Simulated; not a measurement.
## Tc of TePt (R-3m) from its phonons

Wanted: λ, ω_log and Tc of TePt (R-3m). The cell shown first is a relaxed one, from steps not shown here.

Method: DFT PBEsol, scalar-relativistic, plane waves, PAW; PAW set soft_1.

**Measured values to reproduce.**

“Electronic and topological properties of the van der Waals layered superconductor PtTe” (2022, arxiv:2203.06655) reports for PtTe, by resistivity, magnetic susceptibility, heat capacity (flux-grown crystals): superconducting transition temperature (zero-field Tc from zero resistance, diamagnetic onset and heat …) 0.57 K.

Report form: the programs' logs are mostly left out.

## (1) The cell after earlier relaxation steps

It takes space group R-3m (No. 166, trigonal). Conventional cell: a = 3.961 Å, b = 3.961 Å, c = 19.883 Å, α = 90.00°, β = 90.00°, γ = 120.00°. Te has 3 Pt at 2.60 Å nearest. Pt has 3 Te at 2.60 Å and 3 Pt at 2.71 Å nearest. Farther neighbours and most contacts between anions are not listed.

Coordinates:

```cif
data_structure
_symmetry_space_group_name_H-M 'R-3m:H'
_symmetry_Int_Tables_number 166
_cell_length_a 3.9608
_cell_length_b 3.9608
_cell_length_c 19.8833
_cell_angle_alpha 90.000
_cell_angle_beta 90.000
_cell_angle_gamma 120.000
_cell_volume 270.13
loop_
_atom_site_label
_atom_site_type_symbol
_atom_site_symmetry_multiplicity
_atom_site_Wyckoff_symbol
_atom_site_fract_x
_atom_site_fract_y
_atom_site_fract_z
_atom_site_occupancy
Te1 Te 6 c 0.66667 0.33333 0.93170 1
Pt1 Pt 6 c 0.00000 0.00000 0.86993 1
```

## (2) Resistivity: q 3×3×3, k 9×9×9, scattering 12×12×12

The run that gives the couplings also evaluates McMillan's and Allen and Dynes's formulas and, where asked, the Eliashberg equations, over a range of μ*.

Input file input.yaml:

```yaml
crystal:
  lattice:
    - [1.9803757045, 1.1433704461, 6.6277701663]
    - [-1.9803757045, 1.1433704461, 6.6277701663]
    - [0.0, -2.2867408921, 6.6277701663]
  atoms:
    - { symbol: Te, position: [0.5983677833, 0.5983677833, 0.5983677833] }
    - { symbol: Te, position: [0.4016322167, 0.4016322167, 0.4016322167] }
    - { symbol: Pt, position: [0.8699280135, 0.8699280135, 0.8699280135] }
    - { symbol: Pt, position: [0.1300719865, 0.1300719865, 0.1300719865] }
kpoints:
  mp_grid: { grid: [9, 9, 9] }
hamiltonian:
  xc: pbesol
  pseudopotentials: { kind: paw, paw: { folder: soft_1 }, xc_functional: pbe }
scf:
  occupations: { method: methfessel_paxton, width: 0.2 }
output:
  eigenvalues: true
phonons:
  method: dfpt
  qmesh: [3, 3, 3]
  temperatures: { t_max: 1000, t_step: 50 }
  qpath:
    path:
      - [[0.0, 0.0, 0.0], [0.5, 0.5, 0.5]]
      - [[0.5, 0.0, 0.0], [0.0, 0.0, 0.0]]
    npoints: 6
  electrical_resistivity:
    mesh: [12, 12, 12]
    temperatures: [20.0, 50.0, 80.0, 100.0, 150.0, 200.0, 273.0, 300.0, 400.0, 500.0, 600.0, 800.0]
  superconductivity: { mesh: [12, 12, 12] }
```

Command:

```
$ dft run input.yaml --threads 16 --pin off --max-ram 92160MiB --backend cuda --events-out ev --progress --plain --runs-dir out --max-vram 78GiB
```

The job ended after 85 s (1 × NVIDIA GB200 with 16 threads of Arm Neoverse V2, shared host; peak memory 5.6 GiB).

This step gave:

| Property | Result |
| --- | --- |
| volume per atom | 22.51 Å³/atom |
| metallic on mesh | yes |
| gap on the k-mesh | 0 eV |
| zero point energy | 0.09148 eV/cell |
| share of imaginary modes in the plain interpolation between solved wavevectors | 0 |
| highest frequency, solved or plainly interpolated | 183.6 cm⁻¹ |
| Debye temperature (second moment) | 246 K |
| resistivity at 300 K | 13.48 μΩ cm, mean of the axes |
| coupling constant λ | 0.4412 |
| density of states at the Fermi level | 0.9305 states/eV a spin and cell |
| log mean phonon energy ħω_log | 9.354 meV |
| transport coupling constant λ_tr | 0.405, 0.405, 0.4583 (xx, yy, zz) |
| Drude plasma energy | 6.716, 6.716, 5.267 eV (xx, yy, zz) |
| resistivity times mean free path | 9.799, 9.799, 14.92 × 10⁻¹⁶ Ω m² (xx, yy, zz) |
| second-moment phonon energy ħω₂ | 12.38 meV |

An empty cell: under 1 mK by a formula, or no transition down to the floor of the Eliashberg search. Transition temperatures:

```tsv
μ*	McMillan Tc (K)	Allen–Dynes Tc (K)	isotropic Fermi-surface Tc (K)	isotropic full bandwidth Tc (K)	anisotropic Fermi-surface Tc (K)	anisotropic full bandwidth Tc (K)	anisotropic narrow window Tc (K)
0.08	1.09	1.11	0.979	0.979	1	1	1
0.1	0.762	0.777	0.661	0.661	0.68	0.68	0.68
0.12	0.5	0.509	0.421	0.421	0.438	0.438	0.438
0.13	0.393	0.4	0.328	0.328	0.342	0.342	0.342
0.14	0.302	0.307	0.25	0.25	0.263	0.263	0.263
0.16	0.164	0.166	0.135	0.135	0.145	0.145	0.145
0.2	0.0292	0.0296	-	-	-	-	-
```

## (3) Resistivity: q 3×3×3, k 12×12×12, scattering 18×18×18

The next rung changes the k mesh of the density and its response; the scattering mesh, which samples the Fermi surface.

input.yaml: that of step 2 with these lines changed.

```diff
@@ -11,3 +11,3 @@
 kpoints:
-  mp_grid: { grid: [9, 9, 9] }
+  mp_grid: { grid: [12, 12, 12] }
 hamiltonian:
@@ -29,4 +29,4 @@
   electrical_resistivity:
-    mesh: [12, 12, 12]
+    mesh: [18, 18, 18]
     temperatures: [20.0, 50.0, 80.0, 100.0, 150.0, 200.0, 273.0, 300.0, 400.0, 500.0, 600.0, 800.0]
-  superconductivity: { mesh: [12, 12, 12] }
+  superconductivity: { mesh: [18, 18, 18] }
```

Wall time 2.7 min (1 × NVIDIA GB200 with 16 threads); peak memory 6.2 GiB; 27 min of CPU time.

This step gave:

| Property | Result |
| --- | --- |
| zero point energy | 0.09146 eV/cell |
| highest frequency, solved or plainly interpolated | 183.8 cm⁻¹ |
| resistivity at 300 K | 13.44 μΩ cm, mean of the axes |
| coupling constant λ | 0.4415 |
| density of states at the Fermi level | 0.9379 states/eV a spin and cell |
| log mean phonon energy ħω_log | 9.383 meV |
| transport coupling constant λ_tr | 0.4051, 0.4051, 0.4588 (xx, yy, zz) |
| Drude plasma energy | 6.767, 6.767, 5.231 eV (xx, yy, zz) |
| resistivity times mean free path | 9.665, 9.665, 15.01 × 10⁻¹⁶ Ω m² (xx, yy, zz) |
| second-moment phonon energy ħω₂ | 12.41 meV |

An empty cell: under 1 mK by a formula, or no transition down to the floor of the Eliashberg search. Transition temperatures:

```tsv
μ*	McMillan Tc (K)	Allen–Dynes Tc (K)	isotropic Fermi-surface Tc (K)	isotropic full bandwidth Tc (K)	anisotropic Fermi-surface Tc (K)	anisotropic full bandwidth Tc (K)	anisotropic narrow window Tc (K)
0.08	1.1	1.12	0.985	0.985	1.01	1.01	1.01
0.1	0.768	0.783	0.666	0.666	0.685	0.685	0.685
0.12	0.504	0.513	0.424	0.424	0.441	0.441	0.441
0.13	0.396	0.403	0.33	0.33	0.345	0.345	0.345
0.14	0.305	0.31	0.251	0.251	0.265	0.265	0.265
0.16	0.165	0.168	0.136	0.136	0.146	0.146	0.146
0.2	0.0296	0.03	-	-	-	-	-
```

Between step 2 and this run (k-mesh 12×12×12 and scattering mesh 18×18×18) the value for the coupling constant λ moves from 0.441 to 0.442.

## (4) Coupling and resistivity: q 3×3×3, k 15×15×15, scattering 24×24×24

input.yaml: that of step 3 with these lines changed.

```diff
@@ -11,3 +11,3 @@
 kpoints:
-  mp_grid: { grid: [12, 12, 12] }
+  mp_grid: { grid: [15, 15, 15] }
 hamiltonian:
@@ -29,4 +29,4 @@
   electrical_resistivity:
-    mesh: [18, 18, 18]
+    mesh: [24, 24, 24]
     temperatures: [20.0, 50.0, 80.0, 100.0, 150.0, 200.0, 273.0, 300.0, 400.0, 500.0, 600.0, 800.0]
-  superconductivity: { mesh: [18, 18, 18] }
+  superconductivity: { mesh: [24, 24, 24] }
```

Elapsed: 5.9 min, on 1 × NVIDIA GB200 with 16 threads; peak memory 17 GiB.

Numbers from this step:

* zero point energy: 0.09137 eV/cell
* highest frequency, solved or plainly interpolated: 183.5 cm⁻¹
* resistivity at 300 K: 13.36 μΩ cm, mean of the axes
* coupling constant λ: 0.4378
* density of states at the Fermi level: 0.9271 states/eV a spin and cell
* log mean phonon energy ħω_log: 9.364 meV
* transport coupling constant λ_tr: 0.4021, 0.4021, 0.456 (xx, yy, zz)
* Drude plasma energy: 6.785, 6.785, 5.231 eV (xx, yy, zz)
* resistivity times mean free path: 9.684, 9.684, 15.05 × 10⁻¹⁶ Ω m² (xx, yy, zz)
* second-moment phonon energy ħω₂: 12.40 meV

An empty cell: under 1 mK by a formula, or no transition down to the floor of the Eliashberg search. Transition temperatures:

```tsv
μ*	McMillan Tc (K)	Allen–Dynes Tc (K)	isotropic Fermi-surface Tc (K)	isotropic full bandwidth Tc (K)	anisotropic Fermi-surface Tc (K)	anisotropic full bandwidth Tc (K)	anisotropic narrow window Tc (K)
0.08	1.06	1.08	0.948	0.948	0.968	0.969	0.969
0.1	0.735	0.75	0.637	0.637	0.655	0.655	0.655
0.12	0.479	0.487	0.403	0.403	0.418	0.418	0.418
0.13	0.375	0.381	0.312	0.312	0.326	0.326	0.326
0.14	0.287	0.291	0.236	0.237	0.249	0.249	0.249
0.16	0.154	0.156	0.126	0.126	0.135	0.136	0.135
0.2	0.0262	0.0265	-	-	-	-	-
```

The Eliashberg function α²F by phonon energy; read off at these points:

```tsv
phonon energy (meV)	α²F	α²F tr
0.09	0	0
0.62	1.0e-4	0
1.34	0.0014	4.0e-4
1.87	0.0033	0.0015
2.58	0.0087	0.005
3.12	0.0168	0.0111
3.83	0.0347	0.0247
4.37	0.0534	0.0388
4.90	0.086	0.0683
5.61	0.112	0.0948
6.15	0.140	0.131
6.86	0.250	0.267
7.39	0.127	0.124
8.11	0.209	0.232
8.64	0.121	0.131
9.18	0.123	0.140
9.89	0.0459	0.0514
10.42	0	0
11.14	0.233	0.167
11.67	0.224	0.212
12.03	0.299	0.271
12.38	0.206	0.176
12.92	0.0657	0.0739
13.63	0.0878	0.0762
14.17	0.223	0.178
14.70	0	0
15.41	0	0
15.95	0	0
16.66	0	0
17.20	0	0
17.91	0.0212	0.0177
18.44	0.265	0.293
18.62	0.306	0.318
18.98	0.185	0.224
19.33	0.347	0.411
19.69	0.251	0.259
20.22	0.158	0.170
20.76	0.272	0.324
20.94	0.242	0.262
21.47	0.245	0.263
22.18	0.197	0.192
22.36	0.483	0.421
22.72	0.0863	0.086
```

The Eliashberg function α²F by phonon energy; read off at these points:

```tsv
phonon energy (meV)	α²F	Te	Pt
0.09	0	0	0
0.62	1.0e-4	1.0e-4	1.0e-4
1.34	0.0014	5.0e-4	8.0e-4
1.87	0.0033	0.0013	0.002
2.58	0.0087	0.0034	0.0053
3.12	0.0168	0.0065	0.0104
3.83	0.0347	0.0132	0.0215
4.37	0.0534	0.0201	0.0333
4.90	0.086	0.0319	0.0541
5.61	0.112	0.0417	0.0705
6.15	0.140	0.0526	0.0875
6.86	0.250	0.102	0.148
7.39	0.127	0.0461	0.0808
8.11	0.209	0.0748	0.134
8.64	0.121	0.0454	0.0757
9.18	0.123	0.0491	0.0738
9.89	0.0459	0.025	0.0209
10.42	0	0	0
11.14	0.233	0.153	0.0792
11.67	0.224	0.145	0.079
12.03	0.299	0.181	0.118
12.38	0.206	0.121	0.0848
12.92	0.0657	0.0345	0.0312
13.63	0.0878	0.0412	0.0466
14.17	0.223	0.0948	0.129
14.70	0	0	0
15.41	0	0	0
15.95	0	0	0
16.66	0	0	0
17.20	0	0	0
17.91	0.0212	0.0132	0.008
18.44	0.265	0.143	0.122
18.62	0.306	0.167	0.139
18.98	0.185	0.0992	0.0859
19.33	0.347	0.211	0.136
19.69	0.251	0.151	0.0999
20.22	0.158	0.0864	0.0716
20.76	0.272	0.182	0.0898
20.94	0.242	0.161	0.081
21.47	0.245	0.130	0.115
22.18	0.197	0.0905	0.107
22.36	0.483	0.203	0.280
22.72	0.0863	0.041	0.0453
```

Anisotropic full-bandwidth solution, weighted at the Fermi level. Gaps:

```tsv
mu*	T (K)	mean gap (meV)	5 % (meV)	95 % (meV)	mean Z
0.1	0.164	0.0987	0.0858	0.111	1.44
0.1	0.327	0.0944	0.0821	0.106	1.44
0.1	0.491	0.0765	0.0665	0.0861	1.44
0.1	0.589	0.0518	0.0451	0.0584	1.44
0.13	0.0814	0.0488	0.0414	0.056	1.44
0.13	0.163	0.0467	0.0395	0.0535	1.44
0.13	0.244	0.0378	0.032	0.0433	1.44
0.13	0.293	0.0256	0.0217	0.0293	1.44
0.16	0.0339	0.0202	0.0165	0.0237	1.44
0.16	0.0678	0.0193	0.0158	0.0226	1.44
0.16	0.102	0.0156	0.0128	0.0183	1.44
0.16	0.122	0.0106	0.00866	0.0124	1.44
```

Table of dTc/da2F by phonon energy:

```tsv
phonon energy (meV)	dTc/da2F (K/meV)
1	4.56
2	3.20
3	2.49
4	2.03
5	1.73
6	1.49
7	1.32
8	1.17
9	1.06
10	0.963
11	0.881
12	0.811
13	0.750
14	0.697
15	0.651
16	0.609
17	0.572
18	0.538
19	0.508
20	0.481
21	0.456
22	0.433
```

The share of the Fermi-level states by lambda of a state:

```tsv
lambda of a state	share of the Fermi-level states
0.3060	0
0.3170	1.0e-4
0.3270	1.0e-4
0.3370	0.0011
0.3480	0.0044
0.3580	0.007
0.3690	0.0155
0.3790	0.0256
0.3890	0.0454
0.4000	0.0415
0.4100	0.0827
0.4200	0.112
0.4310	0.130
0.4410	0.153
0.4520	0.122
0.4620	0.101
0.4720	0.0568
0.4830	0.0349
0.4930	0.0368
0.5030	0.0106
0.5140	0.0156
0.5240	0.002
0.5350	3.0e-4
0.5450	0.0017
```

Between step 2 and this run (k-mesh 15×15×15 and scattering mesh 24×24×24) the value for the coupling constant λ moves from 0.441 to 0.438.

## (5) Results

```yaml
meshes: q 3×3×3, k 15×15×15, scattering 24×24×24
coupling_constant_lambda: 0.438
log_mean_phonon_energy_omega_log: 9.36 meV
allen_dynes_tc_at_mu_star_0p1: 0.75 K
allen_dynes_tc_at_mu_star_0p13: 0.381 K
anisotropic_eliashberg_tc_at_mu_star_0p1: 0.655 K
anisotropic_eliashberg_tc_at_mu_star_0p13: 0.326 K
```

**Reading.** In the last run (PBEsol, q 3×3×3, k 15×15×15, scattering 24×24×24), with λ = 0.44 and ħω_log = 9.36 meV, Tc at μ* = 0.13 is 0.38 K by McMillan's formula, 0.38 K by Allen and Dynes's and 0.33 K by the anisotropic Eliashberg equations. Allen and Dynes's formula meets the measured 0.57 K at μ* near 0.11. Raising μ* from 0.10 to 0.16 lowers the Allen–Dynes value from 0.75 to 0.16 K. The mean gap at a quarter of Tc gives 2Δ/k_B Tc = 3.47, against 3.53 in weak-coupling theory. The gap spreads from 0.041 to 0.056 meV over nine tenths of the Fermi surface. The run's transport test calls it not converged in the mesh; ρ(300 K) moves by 2 % in the component that moves most. λ of these runs moves by 0 to 5 % between their two finest meshes, and Tc by more, so small gaps between the runs or to the measured value rank nothing. Over the runs, λ takes the values 0.441, 0.442 and 0.438, in the order shown. No spin–orbit coupling, which matters for Pt. μ* is a typed number, phonons are harmonic, and spin fluctuations are left out; at μ* = 0.13 McMillan's formula turns 1 % in λ into about 6.4 % in Tc.

Computed beside measured:

| quantity | measured | Allen–Dynes, PBEsol, q 3×3×3, fine 12×12×12 | Eliashberg, PBEsol, q 3×3×3, fine 12×12×12 | Allen–Dynes, PBEsol, q 3×3×3, fine 18×18×18 | Eliashberg, PBEsol, q 3×3×3, fine 18×18×18 | Allen–Dynes, PBEsol, q 3×3×3, fine 24×24×24 | Eliashberg, PBEsol, q 3×3×3, fine 24×24×24 |
| --- | --- | --- | --- | --- | --- | --- | --- |
| superconducting transition temperature (μ* = 0.13) (kelvin) | 0.57 | 0.40 (-29.8 %) | 0.34 (-40.0 %) | 0.40 (-29.3 %) | 0.34 (-39.5 %) | 0.38 (-33.2 %) | 0.33 (-42.8 %) |

Measured values from arxiv:2203.06655 (2022).

Verdict: For the superconducting transition temperature, of the levels listed nearest comes Allen–Dynes, PBEsol, q 3×3×3, fine 18×18×18 (-29.3 %, a clear miss) and farthest Eliashberg, PBEsol, q 3×3×3, fine 24×24×24 (-42.8 %, a clear miss). Limits of convergence are named above.

[Logs are printed without paths, hosts, clocks, repeated set-up lines and the standing remarks that a program may print on its own settings, such as how far it seeks lower states.]

[Hosts, paths, dates, database ids (printed as entryN), source tags and the programs' standing remarks are cut or masked in the printed files.]
